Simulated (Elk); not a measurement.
# Sb: what the settings do to the optical spectrum

Aim: to see which settings the spectrum of Sb depends on, and what each costs.

Method: DFT, LDA, all-electron APW+lo, Dirac cores, scalar-relativistic bands, independent-particle optical response without local fields, in Elk 11.2.3 (patched build).

## 1. The structure

It takes space group R-3m (No. 166, trigonal). Conventional cell: a = 4.308 Å, b = 4.308 Å, c = 11.274 Å, α = 90.00°, β = 90.00°, γ = 120.00°. Nearest to Sb lie 3 Sb at 2.91 Å.

## 2. Ground state

The self-consistent density comes first; it also tells whether there is a gap, which decides the occupations and the need for a Drude term.

This step: DFT, LDA, all-electron APW+lo, Dirac cores, scalar-relativistic bands, ground state (Elk 11.2.3 (patched build)).

elk.in

```
tasks
  0
  120

xctype
  3

nempty
  12

lorbcnd
  .true.

rgkmax
  7.0

swidth
  0.0018375

maxscl
  100

epsengy
  1e-05

sppath
  './'

avec
  4.070848017688 2.350305198842 7.101590776344
  -4.070848017688 2.350305198842 7.101590776344
  0.000000000000 -4.700610397684 7.101590776344

atoms
  1
  'Sb.in'
  2
  0.766510000000 0.766510000000 0.766510000000   0.000 0.000 0.000
  0.233490000000 0.233490000000 0.233490000000   0.000 0.000 0.000

ngridk
  9 9 9
```

Run with:

```sh
> OMP_NUM_THREADS=4 elk
```

Numbers of over 12 decimals in the logs are rounded to 6 here.

Output:

```text
┌─────────────────────────┐
│ Elk code version 11.2.3 │
└─────────────────────────┘

All units are atomic (Hartree, Bohr, etc.)

┌─────────────────────────────────────────────────┐
│ Ground-state run starting from atomic densities │
└─────────────────────────────────────────────────┘

Lattice vectors :
   4.070848018       2.350305199       7.101590776
  -4.070848018       2.350305199       7.101590776
   0.000000000      -4.700610398       7.101590776

Reciprocal lattice vectors :
  0.7717292908      0.4455581138      0.2949191482
[...]
interstitial                :    4.015175649
 muffin-tins (core leakage)
  species : 1 (Sb)
   atom 1                    :    48.99241218     (  0.7966339429E-03)
   atom 2                    :    48.99241218     (  0.7966339429E-03)
 total in muffin-tins        :    97.98482435
 total calculated charge     :    101.9980630
 total charge                :    102.0000000
 error                       :   0.1937011587E-02

┌──────────────────────────────┐
│ Self-consistent loop stopped │
└──────────────────────────────┘

Warning : core states of species 1 leak from the muffin-tin :   0.7966339429E-03

Wrote STATE.OUT
[key lines of the parts left out:]
total energy                :     -12956.346355330
```

Run time: 12 s. Hardware: 4 threads of Arm Neoverse V2, shared host; peak memory 0.1 GiB.

Read-outs, printed or worked out from the files:

* total energy: -12956 Ha
* Fermi energy: 6.154 eV
* DOS at the Fermi level: 0.1739 states/eV/cell

There are states at the Fermi level within the smearing, so the occupations stay smeared and the carriers get a Drude term.

## 3. Independent particles

With the density converged, the vertical transitions are summed over the zone.

This step: DFT, LDA, all-electron APW+lo, Dirac cores, scalar-relativistic bands, independent-particle optical response without local fields (Elk 11.2.3 (patched build)).

Changes to elk.in since step 2:

```diff
@@ -1,4 +1,10 @@
 tasks
-  0
-  120
+  121
+
+optcomp
+  1 1
+  3 3
+
+intraband
+  .true.
 
@@ -17,9 +23,7 @@
 swidth
-  0.0018375
+  0.0055124
 
-maxscl
-  100
-
-epsengy
-  1e-05
+wplot
+  400 100 0
+  0.0 0.58799
```

Run with:

```sh
> OMP_NUM_THREADS=4 elk
```

Output:

```text
┌─────────────────────────────────┐
│ Elk code version 11.2.3 started │
└─────────────────────────────────┘

┌────────────────────┐
│ Current task : 121 │
└────────────────────┘

Info(findsymcrys): atomic basis shift (lattice) :
  0.5000000000      0.5000000000      0.5000000000
See GEOMETRY.OUT for new atomic positions

Info(dielectric):
 dielectric tensor written to EPSILON_ij.OUT
 optical conductivity written to SIGMA_ij.OUT
 plasma frequency written to PLASMA_ij.OUT
 for components
  i = 1, j = 1
  i = 3, j = 3

┌──────────────────┐
│ Elk code stopped │
└──────────────────┘
```

The job ended after 1.8 s (4 threads; peak memory 0.04 GiB; 7 s of CPU time).

Numbers from this step:

* Drude plasma energy, first axis: 2.759 eV

The Im ε has structure finer than the step of the table below, so its rows give means over 0.5 eV, whole bins alone (the curve runs from 0.32 to 16.0 eV). Peaks (eV: height): E ∥ x 0.84: 112; E ∥ z 0.84: 46.9, 1.60: 62.8.

Sum at mesh points, not converged in k. The Im ε by photon energy; means over each step:

```
photon energy (eV)  E ∥ x  E ∥ z
               1.0   85.5   43.8
               1.5   55.0   56.3
               2.0   35.4   51.7
               2.5   14.5   26.1
               3.0   8.17   11.3
               3.5   7.20   7.44
               4.0   4.80   4.43
               4.5   4.96   5.01
               5.0   6.48   5.98
               5.5   5.84   5.22
               6.0   3.23   3.50
               6.5   3.41   4.50
               7.0   3.58   3.88
               7.5   2.78   2.93
               8.0   1.79   2.21
               8.5   1.62   1.77
               9.0   1.37   1.40
               9.5  0.991   1.13
              10.0   1.01   1.06
              10.5  0.671  0.809
              11.0  0.740  0.864
              11.5  0.667  0.717
              12.0  0.532  0.597
              12.5  0.537  0.603
              13.0  0.421  0.472
              13.5  0.370  0.409
              14.0  0.363  0.360
              14.5  0.316  0.361
              15.0  0.305  0.312
              15.5  0.249  0.227
```

## 4. Ground state with PBE

The potential changes, so the ground state is converged anew from the last density.

This step: DFT, PBE, all-electron APW+lo, Dirac cores, scalar-relativistic bands, ground state (Elk 11.2.3 (patched build)).

Changes to elk.in since step 3:

```diff
@@ -1,13 +1,7 @@
 tasks
-  121
-
-optcomp
-  1 1
-  3 3
-
-intraband
-  .true.
+  1
+  120
 
 xctype
-  3
+  20
 
@@ -23,7 +17,9 @@
 swidth
-  0.0055124
+  0.0018375
 
-wplot
-  400 100 0
-  0.0 0.58799
+maxscl
+  100
+
+epsengy
+  1e-05
```

Run with:

```sh
> OMP_NUM_THREADS=4 elk
```

Output:

```text
6.7978477611
 electron-nuclear            :     -29040.928724597
 Hartree                     :      3993.6843915902
 Madelung                    :     -15755.634628947
 xc potential                :     -441.45892021415
 exchange                    :     -335.82128433430
 correlation                 :     -5.518891
 electron entropic           :    -0.54180257566708E-04
 total energy                :     -12964.099606834

Density of states at Fermi energy :    4.739845495
 (states/Hartree/unit cell)

[...]
interstitial                :    4.053578609
 muffin-tins (core leakage)
  species : 1 (Sb)
   atom 1                    :    48.97321070     (  0.7835696940E-03)
   atom 2                    :    48.97321070     (  0.7835696940E-03)
 total in muffin-tins        :    97.94642139
 total calculated charge     :    101.9980893
 total charge                :    102.0000000
 error                       :   0.1910674440E-02

┌──────────────────────────────┐
│ Self-consistent loop stopped │
└──────────────────────────────┘

Warning : core states of species 1 leak from the muffin-tin :   0.7835696940E-03

Wrote STATE.OUT
[key lines of the parts left out:]
total energy                :     -12967.269731856
```

Wall time 16 s (4 threads); peak memory 0.12 GiB; 54 s of CPU time.

Read-outs, printed or worked out from the files:

| Item | Value |
| --- | --- |
| total energy | -12967 Ha |
| Fermi energy | 6.522 eV |
| DOS at the Fermi level | 0.2006 states/eV/cell |

## 5. Functional PBE

Another local or semilocal functional on the same cell shows how much of the result is the choice of functional.

This step: DFT, PBE, all-electron APW+lo, Dirac cores, scalar-relativistic bands, independent-particle optical response without local fields (Elk 11.2.3 (patched build)).

Changes to elk.in since step 4:

```diff
@@ -1,4 +1,10 @@
 tasks
-  1
-  120
+  121
+
+optcomp
+  1 1
+  3 3
+
+intraband
+  .true.
 
@@ -17,9 +23,7 @@
 swidth
-  0.0018375
+  0.0055124
 
-maxscl
-  100
-
-epsengy
-  1e-05
+wplot
+  400 100 0
+  0.0 0.58799
```

Run with:

```sh
> OMP_NUM_THREADS=4 elk
```

Output:

```text
┌─────────────────────────────────┐
│ Elk code version 11.2.3 started │
└─────────────────────────────────┘

Info(readinput): the functional depends on the density's gradient
 muffin-tin radial points multiplied by    2.00000
 (not where nrmtscf is given)

┌────────────────────┐
│ Current task : 121 │
└────────────────────┘

Info(findsymcrys): atomic basis shift (lattice) :
  0.5000000000      0.5000000000      0.5000000000
See GEOMETRY.OUT for new atomic positions

Info(dielectric):
 dielectric tensor written to EPSILON_ij.OUT
 optical conductivity written to SIGMA_ij.OUT
 plasma frequency written to PLASMA_ij.OUT
 for components
  i = 1, j = 1
  i = 3, j = 3

┌──────────────────┐
│ Elk code stopped │
└──────────────────┘
```

Elapsed: 1.9 s, on 4 threads; peak memory 0.04 GiB.

This step gave:

- Drude plasma energy, first axis: 2.773 eV

The Im ε, E ∥ x has structure finer than the step of the table below, so its rows give means over 0.5 eV, whole bins alone (the curve runs from 0.32 to 16.0 eV). Peaks (eV: height): base run 0.84: 112; functional PBE 0.84: 111.

The runs together, line E ∥ x. Table of Im ε, E ∥ x by photon energy; means over each step:

```
photon energy (eV)  base run  functional PBE
               1.0      85.5            84.4
               1.5      55.0            54.9
               2.0      35.4            36.2
               2.5      14.5            15.1
               3.0      8.17            8.42
               3.5      7.20            7.44
               4.0      4.80            5.14
               4.5      4.96            5.16
               5.0      6.48            6.64
               5.5      5.84            5.94
               6.0      3.23            3.29
               6.5      3.41            3.46
               7.0      3.58            3.52
               7.5      2.78            2.75
               8.0      1.79            1.76
               8.5      1.62            1.61
               9.0      1.37            1.34
               9.5     0.991            1.00
              10.0      1.01           0.989
              10.5     0.671           0.654
              11.0     0.740           0.727
              11.5     0.667           0.658
              12.0     0.532           0.516
              12.5     0.537           0.532
              13.0     0.421           0.403
              13.5     0.370           0.363
              14.0     0.363           0.352
              14.5     0.316           0.306
              15.0     0.305           0.296
              15.5     0.249           0.240
```

The Drude plasma energy along the first axis goes from 2.76 to 2.77 eV, at 1.3 times the base run's time with the bands' step included (this step alone took 1.9 s, against 1.8 s).

## 6. Ground state with TB-mBJ

This step: DFT, mBJ, all-electron APW+lo, Dirac cores, scalar-relativistic bands, ground state (Elk 11.2.3 (patched build)).

Changes to elk.in since step 5:

```diff
@@ -1,13 +1,10 @@
 tasks
-  121
-
-optcomp
-  1 1
-  3 3
-
-intraband
-  .true.
+  1
+  120
 
 xctype
-  20
+  100 208 12
+
+metagga
+  .true.
 
@@ -23,7 +20,9 @@
 swidth
-  0.0055124
+  0.0018375
 
-wplot
-  400 100 0
-  0.0 0.58799
+maxscl
+  100
+
+epsengy
+  1e-05
```

Run with:

```sh
> OMP_NUM_THREADS=4 elk
```

Output:

```text
            :     -15763.793275359
 xc potential                :     -453.86206287175
 exchange                    :      0.000000
 correlation                 :      0.000000
 electron entropic           :    -0.60368542211360E-04
 total energy                :     -12617.802771986

Density of states at Fermi energy :    5.449705858
 (states/Hartree/unit cell)

Estimated indirect band gap :   0.2622500181E-02
 from k-point 59 to k-point 5
Estimated direct band gap   :   0.1830952221E-01
 at k-point 5

Charges :
[...]
muffin-tins (core leakage)
  species : 1 (Sb)
   atom 1                    :    48.97692290     (  0.7432818608E-03)
   atom 2                    :    48.97692290     (  0.7432818608E-03)
 total in muffin-tins        :    97.95384579
 total calculated charge     :    101.9980962
 total charge                :    102.0000000
 error                       :   0.1903842119E-02

Tran-Blaha '09 constant c :    1.167271036

┌──────────────────────────────┐
│ Self-consistent loop stopped │
└──────────────────────────────┘

Warning : core states of species 1 leak from the muffin-tin :   0.7432818608E-03

Wrote STATE.OUT
[key lines of the parts left out:]
total energy                :     -12625.567082139
```

Wall time 73 s (4 threads); peak memory 0.22 GiB; 4.3 min of CPU time.

This step gave:

```
Fermi energy           : 6.651 eV
DOS at the Fermi level : 0.1759 states/eV/cell
```

## 7. Functional TB-mBJ

TB-mBJ opens gaps towards measured values at semilocal cost, and tends to narrow the bands.

This step: DFT, mBJ, all-electron APW+lo, Dirac cores, scalar-relativistic bands, independent-particle optical response without local fields (Elk 11.2.3 (patched build)).

Changes to elk.in since step 6:

```diff
@@ -1,4 +1,10 @@
 tasks
-  1
-  120
+  121
+
+optcomp
+  1 1
+  3 3
+
+intraband
+  .true.
 
@@ -20,9 +26,7 @@
 swidth
-  0.0018375
+  0.0055124
 
-maxscl
-  100
-
-epsengy
-  1e-05
+wplot
+  400 100 0
+  0.0 0.58799
```

Run with:

```sh
> OMP_NUM_THREADS=4 elk
```

Output:

```text
┌─────────────────────────────────┐
│ Elk code version 11.2.3 started │
└─────────────────────────────────┘

Info(readinput): parameters set by metagga option
 lmaxi : 2
 gmaxvr :    16.00000000
 nrmtscf :    3.000000000
 msmgmt : 4
 epspot :    1000000.000
 epsengy :   0.1000000000E-05
 rminall :   0.1000000000E-04

┌────────────────────┐
│ Current task : 121 │
└────────────────────┘

Info(findsymcrys): atomic basis shift (lattice) :
  0.5000000000      0.5000000000      0.5000000000
See GEOMETRY.OUT for new atomic positions

Info(dielectric):
 dielectric tensor written to EPSILON_ij.OUT
 optical conductivity written to SIGMA_ij.OUT
 plasma frequency written to PLASMA_ij.OUT
 for components
  i = 1, j = 1
  i = 3, j = 3

┌──────────────────┐
│ Elk code stopped │
└──────────────────┘
```

Elapsed: 2.1 s, on 4 threads; peak memory 0.05 GiB.

Read-outs, printed or worked out from the files:

- Drude plasma energy, first axis: 2.528 eV

TB-mBJ gaps from this build of Elk lie 0.1 to 0.25 eV off published all-electron values in test cases.

The Im ε, E ∥ x has structure finer than the step of the table below, so its rows give means over 0.5 eV, whole bins alone (the curve runs from 0.32 to 16.0 eV). Peaks (eV: height): base run 0.84: 112; functional TB-mBJ 0.96: 95.4.

The runs together, line E ∥ x. The Im ε, E ∥ x by photon energy; means over each step:

```
photon energy (eV)  base run  functional TB-mBJ
               1.0      85.5               72.1
               1.5      55.0               50.0
               2.0      35.4               40.6
               2.5      14.5               19.0
               3.0      8.17               9.93
               3.5      7.20               8.02
               4.0      4.80               6.14
               4.5      4.96               4.70
               5.0      6.48               5.73
               5.5      5.84               6.60
               6.0      3.23               3.72
               6.5      3.41               3.28
               7.0      3.58               3.65
               7.5      2.78               2.98
               8.0      1.79               2.05
               8.5      1.62               1.65
               9.0      1.37               1.43
               9.5     0.991               1.10
              10.0      1.01               1.02
              10.5     0.671              0.708
              11.0     0.740              0.740
              11.5     0.667              0.688
              12.0     0.532              0.519
              12.5     0.537              0.564
              13.0     0.421              0.425
              13.5     0.370              0.363
              14.0     0.363              0.358
              14.5     0.316              0.308
              15.0     0.305              0.308
              15.5     0.249              0.242
```

The Drude plasma energy along the first axis goes from 2.76 to 2.53 eV, at 5.6 times the base run's time with the bands' step included (this step alone took 2.1 s, against 1.8 s).

## 8. Ground state with TB-mBJ and spin-orbit coupling

This step: DFT, mBJ, all-electron APW+lo, Dirac cores, scalar-relativistic bands with second-variational spin-orbit coupling, ground state (Elk 11.2.3 (patched build)).

Changes to elk.in since step 7:

```diff
@@ -1,10 +1,4 @@
 tasks
-  121
-
-optcomp
-  1 1
-  3 3
-
-intraband
-  .true.
+  1
+  120
 
@@ -25,8 +19,16 @@
 
+spinorb
+  .true.
+
+cmagz
+  .true.
+
 swidth
-  0.0055124
+  0.0018375
 
-wplot
-  400 100 0
-  0.0 0.58799
+maxscl
+  100
+
+epsengy
+  1e-05
```

Run with:

```sh
> OMP_NUM_THREADS=4 elk
```

Output:

```text
0
   atom 2                    :  -0.6275504336E-20
 total in muffin-tins        :  -0.1255100867E-19
 total moment                :  -0.1255347987E-19

Tran-Blaha '09 constant c :    1.167874032

RMS change in Kohn-Sham potential (target) :   0.7878040796     (   1000000.000    )
Absolute change in total energy (target)   :   0.1848000156E-03 (  0.1000000000E-04)

[... 10 loops left out ...]

┌──────────────────┐
│ Loop number : 13 │
└──────────────────┘

Energies :
 Fermi                       :     0.243921
[...]
total charge                :    102.0000000
 error                       :   0.1903491977E-02

Moments :
 interstitial                :  -0.2369107487E-21
 muffin-tins
  species : 1 (Sb)
   atom 1                    :  -0.7897479508E-20
   atom 2                    :  -0.7897479508E-20
 total in muffin-tins        :  -0.1579495902E-19
 total moment                :  -0.1603186976E-19

Tran-Blaha '09 constant c :    1.167853774

┌──────────────────────────────┐
│ Self-consistent loop stopped │
└──────────────────────────────┘

Warning : core states of species 1 leak from the muffin-tin :   0.7433277548E-03

Wrote STATE.OUT
[key lines of the parts left out:]
total energy                :     -12625.570109557
```

Elapsed: 5.7 min, on 4 threads; peak memory 0.59 GiB.

This step gave:

```
Fermi energy           : 6.637 eV
DOS at the Fermi level : 0.2184 states/eV/cell
total moment           : -1.60e-20 μB
```

(Continued in part 2 of 2.)

[Machine, clock and banner lines and Python warnings are left out of the logs.]

[Logs are printed without paths, hosts, clocks, repeated set-up lines and the standing remarks that a program may print on its own settings, such as how far it seeks lower states.]

[Hosts, paths, dates, database ids (printed as entryN), source tags and the programs' standing remarks are cut or masked in the printed files.]
